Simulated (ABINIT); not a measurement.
# A GW chain in ABINIT: NaCl (Fm-3m)

Wanted: ground state, empty states, screening and self-energy for NaCl (Fm-3m).

Method: PBE and many-body steps on it, plane waves, in ABINIT 10.8.3.

The database entry behind the starting cell differs from later determinations by our own check (an axis about 0.4 % short against later determinations), so it need not match the best structure at ambient conditions.

### Step 1. The structure

It takes space group Fm-3m (No. 225, cubic). Conventional cell: a = 5.620 Å, b = 5.620 Å, c = 5.620 Å, α = 90.00°, β = 90.00°, γ = 90.00°. Nearest to Na lie 6 Cl at 2.81 Å. Nearest to Cl lie 6 Na at 2.81 Å. Farther neighbours and most contacts between anions are not listed.

The cell and positions come from the Crystallography Open Database and are kept as given unless a step says otherwise.

### Step 2. Ground state

This step: ABINIT 10.8.3; DFT, PBE, plane waves, norm-conserving pseudopotentials.

The ground-state density comes first.

run.abi reads:

```
acell 3*1.0 Angstrom
rprim 
  0.000000000000 2.810000000000 2.810000000000
  2.810000000000 0.000000000000 2.810000000000
  2.810000000000 2.810000000000 0.000000000000
ntypat 2
znucl 11 17
natom 2
typat 1 2
xred 
  0.000000000000 0.000000000000 0.000000000000
  0.500000000000 0.500000000000 0.500000000000
pp_dirpath "pseudos"
pseudos "Na.upf, Cl.upf"
ecut 38
ngkpt 6 6 6
nshiftk 1
shiftk 0 0 0
kptopt 1
chksymbreak 0
nband 13
occopt 1
tolvrs 1e-10
nstep 60
prtwf 0
optforces 0
optstress 0
indata_prefix "in"
outdata_prefix "out"
tmpdata_prefix "tmp"
```

Launch:

```console
OMP_NUM_THREADS=1 mpirun -n 8 abinit run.abi > log
```

Numbers of over 12 decimals in the logs are rounded to 6 here.

Log:

```text
.Version 10.8.3 of ABINIT. v10.8.2 released Aug 2026.

 Symmetries : space group Fm -3 m (#225); Bravais cF (face-center cubic)
================================================================================
 Values of the parameters that define the memory need of the present run
     intxc =       0    ionmov =       0      iscf =       7    lmnmax =       6
     lnmax =       6     mgfft =      45  mpssoang =       3    mqgrid =    3001
     natom =       2  nloc_mem =       1    nspden =       1   nspinor =       1
    nsppol =       1      nsym =      48    n1xccc =    2501    ntypat =       2
    occopt =       1   xclevel =       2
-    mband =          13        mffmem =           1         mkmem =           2
       mpw =        3377          nfft =       91125          nkpt =          16
================================================================================
  Rough estimation (10% accuracy) of disk space for files :
================================================================================

--------------------------------------------------------------------------------
------------- Echo of variables that govern the present computation ------------
--------------------------------------------------------------------------------
 -outvars: echo values of preprocessed input variables --------
            acell      1.8897261259E+00  1.8897261259E+00  1.8897261259E+00 Bohr

      chksymbreak           0
             ecut      3.80000000E+01 Hartree
-          fftalg         312

              ixc     -101130
              kpt      0.00000000E+00  0.00000000E+00  0.00000000E+00
                       1.66666667E-01  0.00000000E+00  0.00000000E+00
                       3.33333333E-01  0.00000000E+00  0.00000000E+00
                       5.00000000E-01  0.00000000E+00  0.00000000E+00
                       1.66666667E-01  1.66666667E-01  0.00000000E+00
                       3.33333333E-01  1.66666667E-01  0.00000000E+00
                       5.00000000E-01  1.66666667E-01  0.00000000E+00
                      -3.33333333E-01  1.66666667E-01  0.00000000E+00
                      -1.66666667E-01  1.66666667E-01  0.00000000E+00
   [... 5 further rows ...]
                      -3.33333333E-01  3.33333333E-01  1.66666667E-01
                      -3.33333333E-01  5.00000000E-01  1.66666667E-01
         kptrlatt        6    0    0      0    6    0      0    0    6
          kptrlen      4.50579507E+01
P           mkmem           2
            natom           2
            nband          13
            ngfft          45      45      45
             nkpt          16
            nstep          60
             nsym          48
           ntypat           2
              occ      2.000000  2.000000  2.000000  2.000000  2.000000  2.000000
                       2.000000  2.000000  0.000000  0.000000  0.000000  0.000000
                       0.000000
        optforces           0
        optstress           0
            prtwf           0
            rprim      0.0000000000E+00  2.8100000000E+00  2.8100000000E+00
[...]
spgroup         225

           tolvrs      1.00000000E-10

             xred      0.0000000000E+00  0.0000000000E+00  0.0000000000E+00
[...]
znucl       11.00000   17.00000

================================================================================

 chkinp: Checking input parameters for consistency.

================================================================================
== DATASET  1 ==================================================================
-   mpi_nproc: 8, omp_nthreads: 1 (-1 if OMP is not activated)

--- !DatasetInfo
iteration_state: {dtset: 1, }
dimensions: {natom: 2, nkpt: 16, mband: 13, nsppol: 1, nspinor: 1, nspden: 1, mpw: 3377, }
cutoff_energies: {ecut:  38.0, pawecutdg:  -1.0, }
electrons: {nelect:   1.60000000E+01, charge:   0.00000000E+00, occopt:   1.00000000E+00, tsmear:   1.00000000E-02, }

 Real(R)+Recip(G) space primitive vectors, cartesian coordinates (Bohr,Bohr^-1):
 R(1)=  0.0000000  5.3101304  5.3101304  G(1)= -0.0941596  0.0941596  0.0941596
 R(2)=  5.3101304  0.0000000  5.3101304  G(2)=  0.0941596 -0.0941596  0.0941596
 R(3)=  5.3101304  5.3101304  0.0000000  G(3)=  0.0941596  0.0941596 -0.0941596
 Unit cell volume ucvol=  2.9946465E+02 bohr^3
 Angles (23,13,12)=  6.00000000E+01  6.00000000E+01  6.00000000E+01 degrees

 getcut: wavevector=  0.0000  0.0000  0.0000  ngfft=  45  45  45
         ecut(hartree)=     38.000   => boxcut(ratio)=   2.11142

--- Pseudopotential description ------------------------------------------------
- Na Generated using ONCVPSP code by D. R. Hamann
- 11.00000   9.00000  171031                  znucl, zion, pspdat
12 -101130 1 -1 1992                          pspcod,pspxc,lmax,lloc,mmax
     nproj     2     2     0
  pspatm : epsatm=    9.36084378
         --- l  ekb(1:nproj) -->
[...]
pspatm: atomic psp has been read  and splines computed

- Cl Generated using ONCVPSP code by D. R. Hamann
- 17.00000   7.00000  171031                  znucl, zion, pspdat
12 -101130 2 -1 1028                          pspcod,pspxc,lmax,lloc,mmax
     nproj     2     2     2
  pspatm : epsatm=    9.12776517
         --- l  ekb(1:nproj) -->
[...]
2   -2.938609   -0.805455
 pspatm: atomic psp has been read  and splines computed

   2.95817743E+02                                ecore*ucvol(ha*bohr**3)
--------------------------------------------------------------------------------

_setup2: Arith. and geom. avg. npw (full set) are    3353.282    3353.266

================================================================================

--- !BeginCycle
iteration_state: {dtset: 1, }
solver: {iscf: 7, nstep: 60, nline: 4, wfoptalg: 0, }
tolerances: {tolvrs: 1.00E-10, }

     iter   Etot(hartree)      deltaE(h)  residm     vres2
 ETOT  1  -62.210141125567    -6.221E+01 1.442E-01 1.103E+02
 ETOT  2  -62.245036518895    -3.490E-02 1.735E-03 9.286E+00
 ETOT  3  -62.246103774477    -1.067E-03 3.238E-04 4.789E-01
 ETOT  4  -62.246123365857    -1.959E-05 5.804E-05 4.443E-02
 ETOT  5  -62.246124953471    -1.588E-06 3.161E-05 2.052E-03
 ETOT  6  -62.246125381955    -4.285E-07 1.100E-05 3.957E-05
 ETOT  7  -62.246125384849    -2.894E-09 4.661E-05 3.905E-07
 ETOT  8  -62.246125384857    -8.249E-12 2.216E-05 1.135E-08
 ETOT  9  -62.246125384855     2.181E-12 7.450E-05 3.136E-11

 At SCF step    9       vres2   =  3.14E-11 < tolvrs=  1.00E-10 =>converged.

--- !ResultsGS
iteration_state: {dtset: 1, }
comment   : Summary of ground state results
lattice_vectors:
- [  0.0000000,   5.3101304,   5.3101304, ]
- [  5.3101304,   0.0000000,   5.3101304, ]
- [  5.3101304,   5.3101304,   0.0000000, ]
lattice_lengths: [   7.50966,    7.50966,    7.50966, ]
lattice_angles: [ 60.000,  60.000,  60.000, ] # degrees, (23, 13, 12)
lattice_volume:   2.9946465E+02
convergence: {deltae:  2.181E-12, res2:  3.136E-11, residm:  7.450E-05, diffor:  0.000E+00, }
etotal    :  -6.22461254E+01
entropy   :   0.00000000E+00
fermie    :  -1.97941144E-02
cartesian_stress_tensor: null
pressure_GPa: null
xred      :
- [  0.0000E+00,   0.0000E+00,   0.0000E+00, Na]
- [  5.0000E-01,   5.0000E-01,   5.0000E-01, Cl]
cartesian_forces: null
force_length_stats: {min: null, max: null, mean: null, }

 Integrated electronic density in atomic spheres:
 ------------------------------------------------
 Atom  Sphere_radius  Integrated_density
    1        2.00000          7.93502278
    2        2.00000          5.09664831
================================================================================

 ----iterations are completed or convergence reached----

 Mean square residual over all n,k,spin=   35.874E-08; max=  74.497E-06
 reduced coordinates (array xred) for    2 atoms
       0.000000000000      0.000000000000      0.000000000000
       0.500000000000      0.500000000000      0.500000000000
 rms dE/dt=  0.0000E+00; max dE/dt=  0.0000E+00; dE/dt below (all hartree)
    1       0.000000000000      0.000000000000      0.000000000000
    2       0.000000000000      0.000000000000      0.000000000000

 cartesian coordinates (angstrom) at end:
    1      0.000000     0.000000     0.000000
    2      2.810000     2.810000     2.810000
 length scales=  1.889726125908  1.889726125908  1.889726125908 bohr
              =  1.000000000000  1.000000000000  1.000000000000 angstroms
 prteigrs : about to open file out_EIG
 Fermi (or HOMO) energy (hartree) =  -0.01979   Average Vxc (hartree)=  -0.30314
 Eigenvalues (hartree) for nkpt=  16  k points:
 kpt#   1, nband= 13, wtk=  0.00463, kpt=  0.0000  0.0000  0.0000 (reduced coord)
  -1.81703   -0.78519   -0.78519   -0.78519   -0.48579   -0.01979   -0.01979   -0.01979
   0.16946    0.38673    0.38673    0.38673    0.46359
 prteigrs : prtvol=0 or 1, do not print more k-points.

--- !EnergyTerms
iteration_state     : {dtset: 1, }
comment             : Components of total free energy in Hartree
kinetic             :  3.34862313071808E+01
hartree             :  2.06310918540451E+01
xc                  : -1.14207246721134E+01
Ewald energy        : -3.45254426906187E+01
psp_core            :  9.87821926770297E-01
local_psp           : -5.87905077046434E+01
non_local_psp       : -1.26145954054759E+01
total_energy        : -6.22461253848552E+01
total_energy_eV     : -1.69380336016306E+03
band_energy         : -9.59497912475695E+00

== END DATASET(S) ==============================================================
================================================================================

 -outvars: echo values of variables after computation  --------
           etotal     -6.2246125385E+01
            nband          13
             nkpt          16
          spgroup         225
 [... the other variables as echoed above ...]

 Calculation completed.
```

Wall time 4.8 s (8 MPI ranks of Arm Neoverse V2, shared host); peak memory 0.61 GiB.

Numbers from this step:

* total energy: -1693.8034 eV
* gap: 5.150 eV
* k of the valence top: 0, 0, 0
* k of the conduction bottom: 0, 0, 0
* least direct gap: 5.150 eV

The gap is direct, at Γ.

(Part 1 of 3 ends here.)

[Paths, hosts, dates, memory and timing lines, banners, echoed tables and standing remarks are left out of the program output.]

[Logs are printed without paths, hosts, clocks, repeated set-up lines and the standing remarks that a program may print on its own settings, such as how far it seeks lower states.]

[Runs of the session that timed out or met a known fault of the program may be left out.]

[Hosts, paths, dates, database ids (printed as entryN), source tags and the programs' standing remarks are cut or masked in the printed files.]

[G0W0 gaps are taken among the corrected bands and points alone; a level outside them can change the order at an edge.]

[Where the unnamed code stands beside ABINIT at settings called matched, ABINIT's density can come from a denser mesh and the files from another edition; pairs whose starting gaps differed by over 0.03 eV were left out, so agreement reads better than it is.]
